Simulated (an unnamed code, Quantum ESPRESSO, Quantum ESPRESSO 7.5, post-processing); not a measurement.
# Mo(110), 5 layers: capacitance across a vacuum gap

How does the Fermi level of Mo(110), 5 layers move as charge is added against a counter-electrode?

Calculated with Quantum ESPRESSO 7.5; plane-wave DFT, LDA, GBRV ultrasoft pseudopotentials (geometry by the unnamed code with PAW datasets; geometry under PBE).

The experiments to compare with:

“Anisotropic work function of elemental crystals” (2019, arxiv:1902.07811) quotes from earlier work for Mo (clean (110) face): work function (clean (110) face) 4.95 eV.

Report form: the programs' logs are mostly left out.

## 1. Starting point

The cell holds 5 atoms: 5 Mo. Its edges and angles: a = 2.728 Å, b = 2.728 Å, c = 23.910 Å, α = 90.0°, β = 90.0°, γ = 70.5°. It derives from Mo. Vacuum lies along c.

Structure file:

```cif
data_structure
_symmetry_space_group_name_H-M 'P 1'
_symmetry_Int_Tables_number 1
_cell_length_a 2.7280
_cell_length_b 2.7280
_cell_length_c 23.9095
_cell_angle_alpha 90.000
_cell_angle_beta 90.000
_cell_angle_gamma 70.529
_cell_volume 167.76
loop_
_atom_site_label
_atom_site_type_symbol
_atom_site_fract_x
_atom_site_fract_y
_atom_site_fract_z
_atom_site_occupancy
Mo1 Mo 0.00000 0.00000 0.31368 1
Mo2 Mo 0.50000 0.50000 0.40684 1
Mo3 Mo 0.00000 0.00000 0.50000 1
Mo4 Mo 0.50000 0.50000 0.59316 1
Mo5 Mo 0.00000 0.00000 0.68632 1
```

## 2. Geometry from the unnamed code

The geometry comes first, from a plane-wave PAW code, so that the later runs on this slab share one structure.

The input, input.yaml:

```yaml
crystal:
  lattice:
    - [2.2273863607, -1.575, 0.0]
    - [2.2273863607, 1.575, 0.0]
    - [0.0, 0.0, 23.909545443]
  atoms:
    - { symbol: Mo, position: [0.0, 0.0, 0.3136822495] }
    - { symbol: Mo, position: [0.5, 0.5, 0.4068411248] }
    - { symbol: Mo, position: [0.0, 0.0, 0.5] }
    - { symbol: Mo, position: [0.5, 0.5, 0.5931588752] }
    - { symbol: Mo, position: [0.0, 0.0, 0.6863177505] }
kpoints:
  mp_grid: { grid: [10, 10, 1] }
hamiltonian:
  xc: pbe
scf:
  occupations: { method: fermi_dirac, width: 0.1 }
  convergence: { dr2_threshold: 1.0e-08 }
efield:
  axis: 3
  dipole_correction: true
  ramp_position: 0.97
  ramp_width: 0.04
relax:
  f_tol: 0.01
  constraints: [{ sites: [0, 1, 2] }]
output:
  write_potential: true
  write_density: true
  volumetric_format: npy
```

Launch:

```console
$ dft run input.yaml --threads 4 --pin off --max-ram 8192MiB --backend cpu --events-out ev --progress --plain --runs-dir out
```

Wall time 27 s (4 threads of Arm Neoverse V1, shared host); peak memory 0.55 GiB.

Relaxation path:

```csv
step,energy less that of the first step (eV),largest force component (eV/Å)
1,0.0000,0.6287
2,0.0070,0.7585
3,-0.0227,0.1098
4,-0.0233,0.0029
```

Relaxation step 2 was tried and not accepted.

The atoms that moved most (Å):

```csv
atom,dx,dy,dz,length
Mo5,0.000,0.000,-0.056,0.056
Mo4,0.000,0.000,0.027,0.027
```

The relaxed structure:

```xyz
5
Lattice="2.2274 -1.5750 0.0000 2.2274 1.5750 0.0000 0.0000 0.0000 23.9095" Properties=species:S:1:pos:R:3
Mo    0.0000    0.0000    7.5000
Mo    2.2274    0.0000    9.7274
Mo    0.0000    0.0000   11.9548
Mo    2.2274    0.0000   14.2096
Mo    0.0000    0.0000   16.3531
```

The relaxation lowers the energy by 5 meV an atom. Held were the atoms numbered 1, 2 and 3; the forces quoted are those on the free ones.

Numbers from this step:

- free energy: -24777.6668 eV
- energy at zero smearing: -24777.5896 eV
- smearing term TS: 0.1544 eV
- Fermi energy: 7.475 eV
- symmetry operations: 4
- work function of the upper face: 4.551 eV
- work function of the lower face: 4.660 eV
- dipole along the normal: 0.004212 e·Å

## 3. Ground state: charge -0.021 e

ESM with bc3 puts vacuum below and a metal electrode at the cell's upper end, z = c/2, which holds the counter charge and sets the zero of potential. tot_charge counts missing electrons, so a negative value adds electrons. The energies and forces that the log prints for charged cells are not used here.

Level of this step: plane-wave DFT, LDA, GBRV ultrasoft pseudopotentials (Quantum ESPRESSO 7.5).

The input, q0.in:

```
&control
  prefix = 'q0'
  outdir = './out'
  pseudo_dir = './pseudo'
  calculation = 'scf'
  tprnfor = .true.
/
&system
  ibrav = 0
  nat = 5
  ntyp = 1
  ecutwfc = 40
  ecutrho = 200
  occupations = 'smearing'
  smearing = 'mv'
  degauss = 0.02
  assume_isolated = 'esm'
  esm_bc = 'bc3'
  tot_charge = -0.021
/
&electrons
  conv_thr = 1e-08
  mixing_beta = 0.4
  electron_maxstep = 120
  mixing_mode = 'local-TF'
/
ATOMIC_SPECIES
  Mo  95.9500  mo_lda_v1.uspp.F.UPF
CELL_PARAMETERS angstrom
  2.22738636070000 -1.57500000000000 0.00000000000000
  2.22738636070000 1.57500000000000 0.00000000000000
  0.00000000000000 0.00000000000000 23.90954544300000
ATOMIC_POSITIONS crystal
  Mo  0.000000000000 0.000000000000 -0.080577011617
  Mo  0.500000000000 0.500000000000 0.012581863683
  Mo  0.000000000000 0.000000000000 0.105740738883
  Mo  0.500000000000 0.500000000000 0.200045298716
  Mo  0.000000000000 -0.000000000000 0.289698511309
K_POINTS automatic
  10 10 1 0 0 0
```

Launch:

```console
$ OMP_NUM_THREADS=1 mpirun -n 4 pw.x -nk 4 -in q0.in > q0.out
```

Read from the output:

* Fermi energy: -3.242 eV
* vacuum line at the lower end of the cell, over the Fermi level: 4.979 eV
* slope of the potential above: -0.5381 eV/Å
* vacuum line at the upper end of the cell, over the Fermi level: 3.241 eV

The potential energy, planar mean oscillates, so the rows of the table below give means over windows of 2.21 Å about each position, cut where the curve ends. Its maxima inside the range that stand out by 2 % of the span (Å: eV): -0.8: -1.90, 1.4: -2.01, 3.6: -1.77, 5.9: -2.69, 9.4: 4.38. Its minima: -1.9: -33.7, 0.3: -34.2, 2.5: -34.2, 4.8: -34.3, 7.0: -33.7.

Electrostatic potential energy of an electron; zero at the Fermi level. Potential energy, planar mean against z; means over each step:

z (Å), potential energy, planar mean (eV) and a bar from the least value:
```
   -10.84        5.0 ##############################
    -8.63        5.0 ##############################
    -6.42        5.0 ##############################
    -4.21        4.2 #############################
    -2.00      -15.6 #
     0.21      -16.1 
     2.42      -16.1 
     4.63      -16.1 
     6.84      -15.9 
     9.05        3.6 ############################
    11.26        3.8 ############################
```

The run needed 34 iterations to bring the estimated error under 1e-08 Ry.

Inside the slab this potential holds the local part of the pseudopotentials, which can be repulsive at the nuclei; only its value in the vacuum has a meaning of its own.

Gauss's law asks for a slope of 180.95 q/A = -0.542 eV/Å in the gap; the run gives -0.538.

## 4. SCF with pw.x: charge -0.0105 e

The charge is stepped; where the run before has converged, its density is the start.

q1.in, as its differences from the input of step 3:

```diff
@@ -1,3 +1,3 @@
 &control
-  prefix = 'q0'
+  prefix = 'q1'
   outdir = './out'
@@ -18,3 +18,3 @@
   esm_bc = 'bc3'
-  tot_charge = -0.021
+  tot_charge = -0.0105
 /
@@ -25,2 +25,3 @@
   mixing_mode = 'local-TF'
+  startingpot = 'file'
 /
```

Launch:

```console
$ cp -r out/q0.save out/q1.save
$ OMP_NUM_THREADS=1 mpirun -n 4 pw.x -nk 4 -in q1.in > q1.out
```

This step gave:

- Fermi energy: -4.035 eV
- vacuum line at the lower end of the cell, over the Fermi level: 4.981 eV
- slope of the potential above: -0.2676 eV/Å
- vacuum line at the upper end of the cell, over the Fermi level: 4.035 eV

The electrode's potential over the Fermi level goes from 3.241 to 4.035 eV, the far face's from 4.979 to 4.981 eV.

## 5. SCF with pw.x

q2.in, as its differences from the input of step 4:

```diff
@@ -1,3 +1,3 @@
 &control
-  prefix = 'q1'
+  prefix = 'q2'
   outdir = './out'
@@ -18,3 +18,3 @@
   esm_bc = 'bc3'
-  tot_charge = -0.0105
+  tot_charge = 0.0
 /
```

Launch:

```console
$ cp -r out/q1.save out/q2.save
$ OMP_NUM_THREADS=1 mpirun -n 4 pw.x -nk 4 -in q2.in > q2.out
```

Read from the output:

| Item | Value |
| --- | --- |
| Fermi energy | -4.849 eV |
| vacuum line at the lower end of the cell, over the Fermi level | 4.979 eV |
| slope of the potential above | 0.003591 eV/Å |
| vacuum line at the upper end of the cell, over the Fermi level | 4.851 eV |

The run needed 27 iterations to bring the estimated error under 1e-08 Ry.

The electrode's potential over the Fermi level goes from 4.035 to 4.851 eV, the far face's from 4.981 to 4.979 eV.

## 6. Ground state: charge 0.0105 e

q3.in, as its differences from the input of step 5:

```diff
@@ -1,3 +1,3 @@
 &control
-  prefix = 'q2'
+  prefix = 'q3'
   outdir = './out'
@@ -18,3 +18,3 @@
   esm_bc = 'bc3'
-  tot_charge = 0.0
+  tot_charge = 0.0105
 /
```

Launch:

```console
$ cp -r out/q2.save out/q3.save
$ OMP_NUM_THREADS=1 mpirun -n 4 pw.x -nk 4 -in q3.in > q3.out
```

Numbers from this step:

| Property | Result |
| --- | --- |
| Fermi energy | -5.681 eV |
| vacuum line at the lower end of the cell, over the Fermi level | 4.976 eV |
| slope of the potential above | 0.2751 eV/Å |
| vacuum line at the upper end of the cell, over the Fermi level | 5.683 eV |

The electrode's potential over the Fermi level goes from 4.851 to 5.683 eV, the far face's from 4.979 to 4.976 eV.

## 7. Self-consistent run: charge 0.021 e

q4.in, as its differences from the input of step 6:

```diff
@@ -1,3 +1,3 @@
 &control
-  prefix = 'q3'
+  prefix = 'q4'
   outdir = './out'
@@ -18,3 +18,3 @@
   esm_bc = 'bc3'
-  tot_charge = 0.0105
+  tot_charge = 0.021
 /
```

Launch:

```console
$ cp -r out/q3.save out/q4.save
$ OMP_NUM_THREADS=1 mpirun -n 4 pw.x -nk 4 -in q4.in > q4.out
```

Numbers from this step:

* Fermi energy: -6.527 eV
* vacuum line at the lower end of the cell, over the Fermi level: 4.969 eV
* slope of the potential above: 0.5469 eV/Å
* vacuum line at the upper end of the cell, over the Fermi level: 6.530 eV

The electrode's potential over the Fermi level goes from 5.683 to 6.530 eV, the far face's from 4.976 to 4.969 eV.

## 8. Self-consistent run: charge 0.0421 e

q5.in, as its differences from the input of step 7:

```diff
@@ -1,3 +1,3 @@
 &control
-  prefix = 'q4'
+  prefix = 'q5'
   outdir = './out'
@@ -18,3 +18,3 @@
   esm_bc = 'bc3'
-  tot_charge = 0.021
+  tot_charge = 0.0421
 /
```

Launch:

```console
$ cp -r out/q4.save out/q5.save
$ OMP_NUM_THREADS=1 mpirun -n 4 pw.x -nk 4 -in q5.in > q5.out
```

This step gave:

```
Fermi energy                                                   : -8.27 eV
vacuum line at the lower end of the cell, over the Fermi level : 4.964 eV
slope of the potential above                                   : 1.094 eV/Å
vacuum line at the upper end of the cell, over the Fermi level : 8.276 eV
```

The electrode's potential over the Fermi level goes from 6.530 to 8.276 eV, the far face's from 4.969 to 4.964 eV.

Gauss's law asks for a slope of 180.95 q/A = 1.086 eV/Å in the gap; the run gives 1.094.

Each curve counts from the Fermi level of its own run.

The potential energy (potential at -0.021 e) oscillates, so the rows of the table below give means over windows of 2.21 Å about each position, cut where the curve ends. Its maxima inside the range that stand out by 2 % of the span (Å: eV): -0.8: -1.90, 1.4: -2.01, 3.6: -1.77, 5.9: -2.69, 9.4: 4.38. Its minima: -1.9: -33.7, 0.3: -34.2, 2.5: -34.2, 4.8: -34.3, 7.0: -33.7.

The runs together. The potential energy by z; means over each step:

```csv
z (Å),potential at -0.021 e (eV),potential at -0.0105 e (eV),potential at 0 e (eV),potential at 0.0105 e (eV),potential at 0.021 e (eV),potential at 0.0421 e (eV)
-10.84,4.98,4.98,4.98,4.98,4.97,4.96
-8.63,4.97,4.98,4.98,4.97,4.97,4.96
-6.42,4.97,4.97,4.97,4.97,4.96,4.96
-4.21,4.23,4.24,4.24,4.24,4.23,4.23
-2.00,-15.6,-15.5,-15.5,-15.5,-15.6,-15.6
0.21,-16.1,-16.1,-16.1,-16.1,-16.1,-16.1
2.42,-16.1,-16.1,-16.1,-16.1,-16.1,-16.1
4.63,-16.1,-16.1,-16.1,-16.1,-16.1,-16.1
6.84,-15.9,-15.9,-15.9,-16.0,-16.0,-16.0
9.05,3.56,3.66,3.77,3.88,4.01,4.28
11.26,3.75,4.29,4.84,5.42,6.00,7.23
```

## 9. Potential against charge, and the capacitance

Numbers from this step:

* mean capacitance (straight-line fit): 2.860 μF/cm²
* effective gap ε₀/C: 3.096 Å

Table of electrode's potential less the Fermi level by charge of the slab:

```csv
charge of the slab (1e13 e/cm²),electrode's potential less the Fermi level (eV)
-2.99,3.24
-1.50,4.04
0.00,4.85
1.50,5.68
2.99,6.53
6.00,8.28
```

The differential capacitance by charge of the slab:

```csv
charge of the slab (1e13 e/cm²),differential capacitance (μF/cm²)
-2.24,3.02
-0.75,2.94
0.75,2.88
2.24,2.83
4.50,2.76
```

## 10. Self-consistent run: constant Fermi level -5.5 eV

GC-SCF turns the question round: the Fermi level is set (gcscf_mu, against the electrode) and the charge is found.

mu0.in, as its differences from the input of step 8:

```diff
@@ -1,3 +1,3 @@
 &control
-  prefix = 'q5'
+  prefix = 'mu0'
   outdir = './out'
@@ -18,10 +18,14 @@
   esm_bc = 'bc3'
-  tot_charge = 0.0421
+  lgcscf = .true.
+  gcscf_mu = -5.5
+  gcscf_conv_thr = 0.001
 /
 &electrons
-  conv_thr = 1e-08
-  mixing_beta = 0.4
-  electron_maxstep = 120
-  mixing_mode = 'local-TF'
-  startingpot = 'file'
+  conv_thr = 1e-09
+  mixing_beta = 0.2
+  electron_maxstep = 160
+  mixing_mode = 'TF'
+  diagonalization = 'rmm-davidson'
+  diago_rmm_conv = .false.
+  diago_full_acc = .true.
 /
```

Launch:

```console
$ OMP_NUM_THREADS=1 mpirun -n 4 pw.x -nk 4 -in mu0.in > mu0.out
```

This step gave:

| Quantity | Value |
| --- | --- |
| Fermi energy | -5.500 eV |
| charge found by GC-SCF | 0.008254 e |
| vacuum line at the lower end of the cell, over the Fermi level | 4.965 eV |
| slope of the potential above | 0.2170 eV/Å |
| vacuum line at the upper end of the cell, over the Fermi level | 5.502 eV |

The potential energy, planar mean oscillates, so the rows of the table below give means over windows of 2.21 Å about each position, cut where the curve ends. Its maxima inside the range that stand out by 2 % of the span (Å: eV): -0.8: -1.89, 1.4: -2.01, 3.6: -1.77, 5.9: -2.69. Its minima: -1.9: -33.7, 0.3: -34.2, 2.5: -34.3, 4.8: -34.3, 7.0: -33.7.

Electrostatic potential energy of an electron; zero at the Fermi level. Table of potential energy, planar mean by z; means over each step:

```csv
z (Å),"potential energy, planar mean (eV)"
-10.84,4.96
-8.63,4.96
-6.42,4.96
-4.21,4.22
-2.00,-15.6
0.21,-16.1
2.42,-16.1
4.63,-16.1
6.84,-16.0
9.05,3.86
11.26,5.29
```

Gauss's law asks for a slope of 180.95 q/A = 0.213 eV/Å in the gap; the run gives 0.217.

## 11. SCF with pw.x: constant Fermi level -6.0 eV

mu1.in, as its differences from the input of step 10:

```diff
@@ -1,3 +1,3 @@
 &control
-  prefix = 'mu0'
+  prefix = 'mu1'
   outdir = './out'
@@ -19,3 +19,3 @@
   lgcscf = .true.
-  gcscf_mu = -5.5
+  gcscf_mu = -6.0
   gcscf_conv_thr = 0.001
```

Launch:

```console
$ OMP_NUM_THREADS=1 mpirun -n 4 pw.x -nk 4 -in mu1.in > mu1.out
```

Numbers from this step:

* Fermi energy: -6.000 eV
* charge found by GC-SCF: 0.01450 e
* vacuum line at the lower end of the cell, over the Fermi level: 4.977 eV
* slope of the potential above: 0.3788 eV/Å
* vacuum line at the upper end of the cell, over the Fermi level: 6.002 eV

Gauss's law asks for a slope of 180.95 q/A = 0.374 eV/Å in the gap; the run gives 0.379.

(Continued in part 2 of 2.)

[Logs are printed without paths, hosts, clocks, repeated set-up lines and the standing remarks that a program may print on its own settings, such as how far it seeks lower states.]

[Hosts, paths, dates, database ids (printed as entryN), source tags and the programs' standing remarks are cut or masked in the printed files.]

[Maps of the electrostatic potential energy from the unnamed code leave out the sawtooth potential of an applied field or a dipole correction, so their vacuum need not be flat; planar profiles and work functions include it.]
